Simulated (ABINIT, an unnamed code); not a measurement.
# MgF2 (Sellaite): one GW calculation in two programs, part 2 of 2

Wanted: a cross-check of GW on MgF2 (Sellaite) between programs and kinds of potentials.

ABINIT 10.8.3 and the unnamed code; PBEsol and many-body steps on it, plane waves. Known limits of the many-body steps: not at the basis limit; coarse k mesh.

So far. Step 3 (Screening, 2×2×4 mesh, 67 bands, screening to 114.3 eV): Local fields lower ε∞ by 4 %. On a Γ-centred mesh this coarse the value itself is usually too large, while a short band sum pulls it down. Step 4 (ABINIT, norm-conserving, Godby-Needs plasmon pole): The gap on the mesh goes from 6.97 eV to 11.37 eV, a correction of +4.40 eV.

## (6) ABINIT, norm-conserving, contour deformation

This step: G0W0 on PBEsol, plane waves, norm-conserving pseudopotentials.

Contents of run.abi:

```
acell 3*1.0 Angstrom
rprim 
  4.625000000000 0.000000000000 0.000000000000
  0.000000000000 4.625000000000 0.000000000000
  0.000000000000 0.000000000000 3.052000000000
ntypat 2
znucl 12 9
natom 6
typat 1 1 2 2 2 2
xred 
  0.000000000000 0.000000000000 0.000000000000
  0.500000000000 0.500000000000 0.500000000000
  0.303000000000 0.303000000000 0.000000000000
  0.197000000000 0.803000000000 0.500000000000
  0.697000000000 0.697000000000 0.000000000000
  0.803000000000 0.197000000000 0.500000000000
pp_dirpath "pseudos"
pseudos "Mg.upf, F.upf"
ecut 38
ngkpt 2 2 4
nshiftk 1
shiftk 0 0 0
kptopt 1
chksymbreak 0
istwfk *1
occopt 1
irdwfk 1
optdriver 4
nband 67
gwcalctyp 2
ecutsigx 38
symsigma 1
nkptgw 1
kptgw 
  0.0000000000 0.0000000000 0.0000000000
bdgw 
  22 27
ecuteps 4.2
irdscr 1
indata_prefix "in"
outdata_prefix "out"
tmpdata_prefix "tmp"
```

Started as:

```sh
$ OMP_NUM_THREADS=1 mpirun -n 4 abinit run.abi > log
```

Numbers of over 12 decimals in the logs are rounded to 6 here.

The program printed:

```text
.Version 10.8.3 of ABINIT. v10.8.2 released Aug 2026.

 Symmetries : space group P4_2/m n m (#136); Bravais tP (primitive tetrag.)
[... echo of the input left out ...]
== DATASET  1 ==================================================================
-   mpi_nproc: 4, omp_nthreads: 1 (-1 if OMP is not activated)

--- !DatasetInfo
iteration_state: {dtset: 1, }
dimensions: {natom: 6, nkpt: 9, mband: 67, nsppol: 1, nspinor: 1, nspden: 1, mpw: 4960, }
cutoff_energies: {ecut:  38.0, pawecutdg:  -1.0, }
electrons: {nelect:   4.80000000E+01, charge:   0.00000000E+00, occopt:   1.00000000E+00, tsmear:   1.00000000E-02, }

 SIGMA: Calculation of the GW corrections

 Based on a program developped by R.W. Godby, V. Olevano, G. Onida, and L. Reining.
 Incorporated in ABINIT by V. Olevano, G.-M. Rignanese, and M. Torrent.
.Using double precision arithmetic ; gwpc =  8

[... cell and pseudopotentials left out ...]
--------------------------------------------------------------------------------

 ==== K-mesh for the wavefunctions ====
 Number of points in the irreducible wedge :     9
[... list of points left out ...]
 Together with 16 symmetry operations and time-reversal symmetry
 yields    16 points in the full Brillouin Zone.

 ==== Q-mesh for screening function ====
 Number of points in the irreducible wedge :     9
[... list of points left out ...]
 Together with 16 symmetry operations and time-reversal symmetry
 yields    16 points in the full Brillouin Zone.

 vcoul_init : cutoff-mode = AUXILIARY_FUNCTION
 q-points for optical limit:   1
     1)      0.000010    0.000020    0.000030
 setmesh: FFT mesh size selected  =    50x   50x   36
          total number of points  =        90000

 Number of electrons calculated from density =   48.0000; Expected =   48.0000
[...]
number of symmetry operations                      16
 number of k-points in BZ                           16
 number of q-points in BZ                           16
 number of frequencies for dSigma/dE                 9
 frequency step for dSigma/dE [eV]                0.25
 number of omega for Sigma on real axis              0
 max omega for Sigma on real axis  [eV]           0.00
 zcut for avoiding poles [eV]                     0.10

 EPSILON^-1 parameters (SCR file):
 dimension of the eps^-1 matrix on file            181
 dimension of the eps^-1 matrix used               181
 number of plane-waves for wavefunctions          4905
 number of bands                                    67
 number of q-points in IBZ                           9
 number of frequencies                              24
 number of real frequencies                         16
 number of imag frequencies                          8

 matrix elements of self-energy operator (all in [eV])

 Perturbative Calculation

--- !SelfEnergy_ee
iteration_state: {dtset: 1, }
kpoint     : [   0.000,    0.000,    0.000, ]
spin       : 1
KS_gap     :    6.970
QP_gap     :   11.344
Delta_QP_KS:    4.374
data: !SigmaeeData |
     Band     E0 <VxcDFT>   SigX SigC(E0)      Z dSigC/dE  Sig(E)    E-E0       E
       22  -0.351 -22.895 -30.677   4.917   0.822  -0.217 -25.249  -2.354  -2.705
       22   0.000   0.000   0.000   0.000   0.000   0.000   0.000   0.000   0.000
       23  -0.351 -22.895 -30.677   4.917   0.822  -0.217 -25.249  -2.354  -2.705
[...]
27  12.066 -10.490  -5.054  -2.728   0.891  -0.122  -8.077   2.413  14.479
       27   0.000   0.000   0.000  -0.001   0.000   0.000  -0.001  -0.001  -0.001

== END DATASET(S) ==============================================================
================================================================================

 -outvars: echo values of variables after computation  --------
           etotal      0.0000000000E+00
            nband          67
             nkpt           9
          spgroup         136
 [... the other variables as echoed above ...]

 Calculation completed.
```

This step gave:

- G0W0 gap on the points computed: 11.35 eV
- starting gap on the mesh: 6.970 eV
- k of the valence top: 0, 0, 0
- k of the conduction bottom: 0, 0, 0
- Z at the valence top: 0.82
- Z at the conduction bottom: 0.895
- least direct G0W0 gap on the computed points: 11.35 eV

Against G0W0 in ABINIT (2×2×4 mesh, 67 bands, screening to 114.3 eV, Godby-Needs plasmon pole), the gap moves by −0.025 eV.

## (7) the unnamed code, norm-conserving, Godby-Needs plasmon pole

This step: unnamed code; G0W0 on PBEsol, plane waves, norm-conserving pseudopotentials.

Now the one-shot GW correction: screening in the RPA, then the self-energy of the levels asked for.

Contents of input.yaml:

```yaml
crystal:
  lattice:
    - [4.625, 0.0, 0.0]
    - [0.0, 4.625, 0.0]
    - [0.0, 0.0, 3.052]
  atoms:
    - { symbol: Mg, position: [0.0, 0.0, 0.0] }
    - { symbol: Mg, position: [0.5, 0.5, 0.5] }
    - { symbol: F, position: [0.303, 0.303, 0.0] }
    - { symbol: F, position: [0.197, 0.803, 0.5] }
    - { symbol: F, position: [0.697, 0.697, 0.0] }
    - { symbol: F, position: [0.803, 0.197, 0.5] }
kpoints:
  mp_grid: { grid: [2, 2, 4] }
hamiltonian:
  xc: pbesol
  pseudopotentials: { kind: nc, accuracy: standard }
scf:
  occupations: { method: fixed }
gw:
  n_empty_bands: 43
  ecut_chi: 114.29
  qp_bands: [v2, c2]
  qp_kpoints: [[0.0, 0.0, 0.0]]
  screening: { model: godby_needs }
  pair_densities: pseudo
  plasmon_pole_fit_frequency: 31.8401
basis:
  ecutwfc: 1034.03
```

Started as:

```sh
$ dft run input.yaml --threads 4 --pin off --max-ram 5529MiB --backend cpu --events-out ev --progress --plain --runs-dir out
```

The program printed:

```text
Warning: basis.ecutwfc = 1034.03 eV is below the records' recommended 1142.878222 eV, and the density's cutoff is lower with it unless basis.ecutrho_ratio is high enough to keep the records' density cutoff: compare with a run at a higher cutoff
Engine: dft, aarch64-unknown-linux-gnu
Pseudopotentials: kind: nc
Pseudopotential: Mg, nc, valence charge 10, recommended cutoff 1142.878222 eV (normal), Mg.nc.paw (PseudoDojo's, or run here from an input of PseudoDojo's; its table is named by hamiltonian.pseudopotentials.accuracy)
Pseudopotential: F, nc, valence charge 7, recommended cutoff 1142.878222 eV (normal), F.nc.paw (PseudoDojo's, or run here from an input of PseudoDojo's; its table is named by hamiltonian.pseudopotentials.accuracy)
Functional definition: PBEsol
  exchange = pbesol_x
  correlation = pbesol_c
Crystal: 6 atoms, lattice volume = 65.284 Å³
Basis set: ecut = 1034.03 eV, 4905 PW (Γ)
Bands: 30, of which v1, the nominal top of the filled ones, is band 24 counted from 1 (23 counted from 0)
Symmetry: 16 space group operations
Space group: P42/mnm (ITA 136), of the structure as read, at distance tolerance 4.0e-5 Å
k-points: 9 of 16
Non-local potential: Mg, projectors of the file, l = 0: 2, l = 1: 2
Non-local potential: F, projectors of the file, l = 0: 2, l = 1: 2, l = 2: 1
Initial density: superposition of atomic densities (chi_scale 0.1, normalization cell, long waves kept (reshape's long-wave potential 0.01 eV rms))
Initial wavefunctions: pseudopotential atomic-orbital guess
Functional: x = pbesol(κ = 0.804, μ = 0.123457), c = pbesol(β = 0.046)
SCF iter   1: F=—  HF=-5916.464860 eV  |F-HF|=—  |Δ(HF+E_count)|=         —  Δρ=1.41e-1  dr2=7.14e0  ethr=3.10e-3  ⟨swp⟩=5.2  Hψ=1045  notcnv=0  defer=33
preconditioner: auto → Resta (q_TF=auto, 2.592 Å⁻¹)  ε∞=2.9  [insulator: Δε(μ)=5.655 eV  Ē_g=18.625 eV  n_scr=18 (ndim 8)  ℏωp=26.0 eV  f_vac=0.002  ε∞_Penn≈2.9]
SCF iter   2: F=—  HF=-5913.397036 eV  |F-HF|=—  |Δ(HF+E_count)|=    3.07e0  Δρ=5.15e-2  dr2=1.43e0  ethr=3.10e-3  ⟨swp⟩=3.0  Hψ=610  notcnv=0  defer=32
SCF iter   3: F=—  HF=-5912.653505 eV  |F-HF|=—  |Δ(HF+E_count)|=   7.44e-1  Δρ=1.86e-2  dr2=1.62e-1  ethr=2.97e-3  ⟨swp⟩=2.8  Hψ=506  notcnv=0  defer=29
SCF iter   4: F=—  HF=-5912.596310 eV  |F-HF|=—  |Δ(HF+E_count)|=   5.72e-2  Δρ=5.98e-3  dr2=1.68e-2  ethr=3.38e-4  ⟨swp⟩=2.2  Hψ=390  notcnv=0  defer=31
SCF iter   5: F=—  HF=-5912.595278 eV  |F-HF|=—  |Δ(HF+E_count)|=   1.03e-3  Δρ=1.04e-3  dr2=4.07e-4  ethr=3.51e-5  ⟨swp⟩=2.0  Hψ=448  notcnv=0  defer=34
SCF iter   6: F=—  HF=-5912.595779 eV  |F-HF|=—  |Δ(HF+E_count)|=   5.01e-4  Δρ=1.46e-4  dr2=8.25e-6  ethr=8.48e-7  ⟨swp⟩=2.0  Hψ=388  notcnv=0  defer=34
SCF iter   7: F=—  HF=-5912.595796 eV  |F-HF|=—  |Δ(HF+E_count)|=   1.75e-5  Δρ=2.84e-5  dr2=4.02e-7  ethr=1.72e-8  ⟨swp⟩=2.0  Hψ=410  notcnv=0  defer=27
SCF iter   8: F=-5912.595797 eV  HF=-5912.595797 eV  |F-HF|=1.50e-8  |Δ(HF+E_count)|=   6.01e-7  Δρ=4.14e-6  dr2=8.22e-9  ethr=2.08e-10  ⟨swp⟩=10.4  Hψ=1163  notcnv=0
SCF 1 converged in 8 iterations: F = -5912.595797 eV  dr2 = 8.22e-9
NSCF: frozen V_eff on 9 k-points
G₀W₀ screening: q 1/9
[... further progress lines ...]
SCF converged after 8 iterations
Free energy (F): -5912.595797 eV
Harris-Foulkes:  -5912.595797 eV  (|F-HF|=1.50e-8)
Internal energy: -5912.595797 eV  (E = F + TS)
E sigma→0 (E₀):  -5912.595797 eV
Fermi energy:    2.325329 eV
--- Per-component energies (eV) ---
  E_band       = -820.258839
  E_kinetic    = 3617.495493
  E_local      = -5734.659152  (includes V_loc(G=0)·N_el)
  E_nonlocal   = -1278.204232
  E_hartree    = 1903.683297
  E_xc         = -1021.346381
  E_vxc        = -1232.257516  (∫ρ·V_xc dr)
  E_ewald      = -3399.564823
  E_smearing   = -0.000000  (= −TS)
  E_closure    = -0.000000  (closes the sum)
  Σ components = -5912.595797   (vs F -5912.595797, Δ=0.00e0)
--- Band table (eV; the first three rows and the last of 9) ---
  k-point 0: bands = [... 20 lower, 1.5814, 1.9949, 1.9949, 2.3253, 9.2948, 14.4108, 14.4108, 15.9368, ... 2 higher]
  k-point 1: bands = [... 20 lower, 0.6948, 1.7966, 1.7966, 2.0195, 10.9316, 15.6444, 15.6444, 16.2183, ... 2 higher]
  k-point 2: bands = [... 20 lower, 1.1648, 1.1648, 1.4664, 1.4664, 14.0192, 14.0192, 17.1055, 17.1055, ... 2 higher]
  k-point 8: bands = [... 20 lower, 1.7149, 1.7149, 1.8379, 1.8379, 15.4940, 15.4940, 15.5047, 15.5047, ... 2 higher]
--- G₀W₀: ω_p = 31.8401 eV, 16 q-points, 43 empty bands' worth ---
  eigenvalues of the whole cell's RPA ε∞ on this k-mesh (on a slab, of 1 + 4πα/V) = 1.9389, 1.9389, 1.9613; static W/v taken at q = 0 is 0.514403
  GN-PPA: 85910/519791 pairs with Re ω̃² < 0 across q-mesh
  bands read: the sum over 67 bands ends inside a degenerate multiplet in 8 slots, whose members it reads at an even weight; the widest, k=1: bands 67 to 68 (counted from 1) at 1/2 each
    ik  band        ε_KS         Σx   Σc(E_QP)       V_xc       Z   E_QP_lin       E_QP  E_QP is
     0    23      1.9949   -30.9703     5.5556   -22.8949  0.8320    -0.5594    -0.5248  root
     0    24      2.3253   -31.1266     5.6641   -22.9388  0.8306    -0.2333    -0.1983  root
     0    25      9.2948    -6.5755    -2.7925   -11.3072  0.8981    11.2450    11.2341  root
     0    26     14.4108    -5.0605    -3.0908   -10.4907  0.8969    16.7696    16.7502  root
```

Wall time 8.1 s (4 threads); peak memory 0.46 GiB.

Reading the cycles: dr2 is the Hartree energy of the density residual (eV), the measure of convergence; HF is the Harris–Foulkes estimate of the energy, which meets the free energy F at convergence.

Numbers from this step:

| Item | Value |
| --- | --- |
| G0W0 gap on the points computed | 11.43 eV |
| starting gap on the mesh | 6.969 eV |
| Z at the valence top | 0.8306 |
| Z at the conduction bottom | 0.8981 |
| k of the valence top | 0, 0, 0 |
| k of the conduction bottom | 0, 0, 0 |
| gap by the linearised equation | 11.48 eV |

Against G0W0 in ABINIT (2×2×4 mesh, 67 bands, screening to 114.3 eV, Godby-Needs plasmon pole), the gap moves by +0.062 eV.

## (8) the unnamed code, PAW, contour deformation

This step: G0W0 on PBEsol, plane waves, PAW.

Edit input.yaml of step 7 so:

```diff
@@ -16,3 +16,2 @@
   xc: pbesol
-  pseudopotentials: { kind: nc, accuracy: standard }
 scf:
@@ -24,6 +23,2 @@
   qp_kpoints: [[0.0, 0.0, 0.0]]
-  screening: { model: godby_needs }
-  pair_densities: pseudo
-  plasmon_pole_fit_frequency: 31.8401
-basis:
-  ecutwfc: 1034.03
+  screening: { model: contour_deformation }
```

The program printed:

```text
[...]
Crystal: 6 atoms, lattice volume = 65.284 Å³
Basis set: ecut = 420 eV, 1259 PW (Γ)
Bands: 30, of which v1, the nominal top of the filled ones, is band 24 counted from 1 (23 counted from 0)
Symmetry: 16 space group operations
[...]
k-points: 9 of 16
[...]
SCF iter   1: F=—  HF=-7035.914165 eV  |F-HF|=—  |Δ(HF+E_count)|=         —  Δρ=1.46e-2  dr2=8.25e-2  ethr=1.77e-3  ⟨swp⟩=5.0  Hψ=1061  notcnv=0  defer=28
[...]
SCF iter   6: F=-7035.887608 eV  HF=-7035.887608 eV  |F-HF|=3.85e-9  |Δ(HF+E_count)|=   4.83e-7  Δρ=3.91e-6  dr2=9.46e-9  ethr=2.08e-10  ⟨swp⟩=8.3  Hψ=1009  notcnv=0
SCF 1 converged in 6 iterations: F = -7035.887608 eV  dr2 = 9.46e-9
[...]
NSCF: frozen V_eff on 9 k-points
G₀W₀ screening: q 1/9
[... further progress lines ...]
SCF converged after 6 iterations
Free energy (F): -7035.887608 eV
[...]
Internal energy: -7035.887608 eV  (E = F + TS)
E sigma→0 (E₀):  -7035.887608 eV
Fermi energy:    2.348549 eV
[...]
--- Band table (eV; the first three rows and the last of 9) ---
  k-point 0: bands = [... 20 lower, 1.6195, 2.0260, 2.0260, 2.3485, 9.3002, 14.4170, 14.4170, 15.9123, ... 2 higher]
  k-point 1: bands = [... 20 lower, 0.7291, 1.8239, 1.8239, 2.0402, 10.9441, 15.6507, 15.6507, 16.2152, ... 2 higher]
  k-point 2: bands = [... 20 lower, 1.1800, 1.1800, 1.4850, 1.4850, 14.0353, 14.0353, 17.1048, 17.1048, ... 2 higher]
  k-point 8: bands = [... 20 lower, 1.7341, 1.7341, 1.8648, 1.8648, 15.4915, 15.4915, 15.5063, 15.5063, ... 2 higher]
--- G₀W₀: contour deformation, 5 samples at zero and on the imaginary axis and 1 off it, 16 q-points, 43 empty bands' worth ---
[...]
0    23      2.0260   -32.2598     5.7046   -24.2172  0.8162    -0.3586    -0.3119  root
     0    24      2.3485   -32.4390     5.8267   -24.2660  0.8145    -0.0454     0.0023  root
     0    25      9.3002    -7.4822    -2.8144   -12.3629  0.8915    11.3861    11.3665  root
     0    26     14.4170    -5.7226    -3.1151   -11.1383  0.8870    16.7482    16.7175  root
```

Wall time 4 s (4 threads); peak memory 0.33 GiB; 13 s of CPU time.

This step gave:

```
G0W0 gap on the points computed : 11.36 eV
starting gap on the mesh        : 6.952 eV
Z at the valence top            : 0.8145
Z at the conduction bottom      : 0.8915
k of the valence top            : 0, 0, 0
k of the conduction bottom      : 0, 0, 0
gap by the linearised equation  : 11.43 eV
```

Against G0W0 in ABINIT (2×2×4 mesh, 67 bands, screening to 114.3 eV, contour deformation), the gap moves by +0.019 eV.

## (9) the unnamed code, norm-conserving, contour deformation

This step: G0W0 on PBEsol, plane waves, norm-conserving pseudopotentials.

Edit input.yaml of step 8 so:

```diff
@@ -16,2 +16,3 @@
   xc: pbesol
+  pseudopotentials: { kind: nc, accuracy: standard }
 scf:
@@ -24 +25,4 @@
   screening: { model: contour_deformation }
+  pair_densities: pseudo
+basis:
+  ecutwfc: 1034.03
```

The program printed:

```text
[...]
Crystal: 6 atoms, lattice volume = 65.284 Å³
Basis set: ecut = 1034.03 eV, 4905 PW (Γ)
Bands: 30, of which v1, the nominal top of the filled ones, is band 24 counted from 1 (23 counted from 0)
Symmetry: 16 space group operations
[...]
k-points: 9 of 16
[...]
k-point 8: bands = [... 20 lower, 1.7149, 1.7149, 1.8379, 1.8379, 15.4940, 15.4940, 15.5047, 15.5047, ... 2 higher]
[...]
0    23      1.9949   -30.9703     5.6031   -22.8949  0.8195    -0.5297    -0.4773  root
     0    24      2.3253   -31.1266     5.7126   -22.9388  0.8180    -0.2031    -0.1498  root
     0    25      9.2948    -6.5755    -2.7978   -11.3072  0.8917    11.2456    11.2287  root
     0    26     14.4108    -5.0605    -3.1183   -10.4907  0.8875    16.7535    16.7227  root
[key lines of the parts left out:]
SCF converged after 8 iterations
Free energy (F): -5912.595797 eV
Fermi energy:    2.325329 eV
```

Run time: 8.5 s. Hardware: 4 threads; peak memory 0.46 GiB; 32 s of CPU time.

This step gave:

```
G0W0 gap on the points computed : 11.38 eV
starting gap on the mesh        : 6.969 eV
k of the valence top            : 0, 0, 0
k of the conduction bottom      : 0, 0, 0
gap by the linearised equation  : 11.45 eV
```

Against G0W0 in ABINIT (2×2×4 mesh, 67 bands, screening to 114.3 eV, contour deformation), the gap moves by +0.033 eV.

## (10) The runs together

Times are wall times on the hardware named with each run, good to a factor of about two.

```csv
run,mesh,bands,screening cutoff (eV),DFT gap (eV),gap on the mesh (eV),direct (eV),ε∞ used,time
"ABINIT, norm-conserving, Godby-Needs plasmon pole",2×2×4,67,114.3,6.970,11.370,11.370,1.95,-
"ABINIT, norm-conserving, contour deformation",2×2×4,67,114.3,6.970,11.345,11.345,1.95,-
"unnamed code, norm-conserving, Godby-Needs plasmon pole",2×2×4,67,114.29,6.969,11.432,-,1.95,8.1 s
"unnamed code, PAW, contour deformation",2×2×4,67,114.29,6.952,11.364,-,1.95,4 s
"unnamed code, norm-conserving, contour deformation",2×2×4,67,114.29,6.969,11.378,-,1.95,8.5 s
```

## (11) Results

```json
{
  "ABINIT, norm-conserving, Godby-Needs plasmon pole": "11.370 eV",
  "ABINIT, norm-conserving, contour deformation": "11.345 eV",
  "unnamed code, norm-conserving, Godby-Needs plasmon pole": "11.432 eV",
  "unnamed code, PAW, contour deformation": "11.364 eV",
  "unnamed code, norm-conserving, contour deformation": "11.378 eV",
  "known limits": "not at the basis limit; coarse k mesh"
}
```

In words: unnamed code, norm-conserving, Godby-Needs plasmon pole lies +0.062 eV from ABINIT, norm-conserving, Godby-Needs plasmon pole; the starts differ by −0.001 eV and the shifts by +0.063 eV. The unnamed code solves the quasiparticle equation for its root while ABINIT linearises it; linearised, the unnamed code gives 11.478 eV, +0.108 eV from ABINIT. The unnamed code, PAW, contour deformation lies +0.019 eV from ABINIT, norm-conserving, contour deformation; the starts differ by −0.019 eV and the shifts by +0.038 eV. The unnamed code solves the quasiparticle equation for its root while ABINIT linearises it; linearised, the unnamed code gives 11.432 eV, +0.087 eV from ABINIT. The unnamed code, norm-conserving, contour deformation lies +0.033 eV from ABINIT, norm-conserving, contour deformation; the starts differ by −0.001 eV and the shifts by +0.034 eV. The unnamed code solves the quasiparticle equation for its root while ABINIT linearises it; linearised, the unnamed code gives 11.449 eV, +0.104 eV from ABINIT. Rows with PAW differ in potentials and in the treatment of core-valence exchange; only pairs with norm-conserving files and the same frequency model test the programs themselves. The unnamed code builds its density on the GW mesh itself and its time holds the whole chain; ABINIT read a density from a denser mesh. Bands and cutoff are finite, so the gap is not at the basis limit. The miss can reach some tenths of an eV and take either sign; the mesh is an error of its own. In the G0W0 runs levels were corrected at 1 k point alone, so a gap called «on the mesh» is the least over those, and an edge elsewhere would be missed. The 2×2×4 mesh is coarse for this cell (its supercell is 9 Å along the shortest edge). The RPA ε∞ on it, from the PBEsol start, is 1.94 and 1.96; such meshes misread the long-range screening, most where the gap is narrow.

[Paths, hosts, dates, memory and timing lines, banners, echoed tables and standing remarks are left out of the program output.]

[Logs are printed without paths, hosts, clocks, repeated set-up lines and the standing remarks that a program may print on its own settings, such as how far it seeks lower states.]

[Runs of the session that timed out or met a known fault of the program may be left out.]

[Hosts, paths, dates, database ids (printed as entryN), source tags and the programs' standing remarks are cut or masked in the printed files.]

[G0W0 gaps are taken among the corrected bands and points alone; a level outside them can change the order at an edge.]

[Where the unnamed code stands beside ABINIT at settings called matched, ABINIT's density can come from a denser mesh and the files from another edition; pairs whose starting gaps differed by over 0.03 eV were left out, so agreement reads better than it is.]
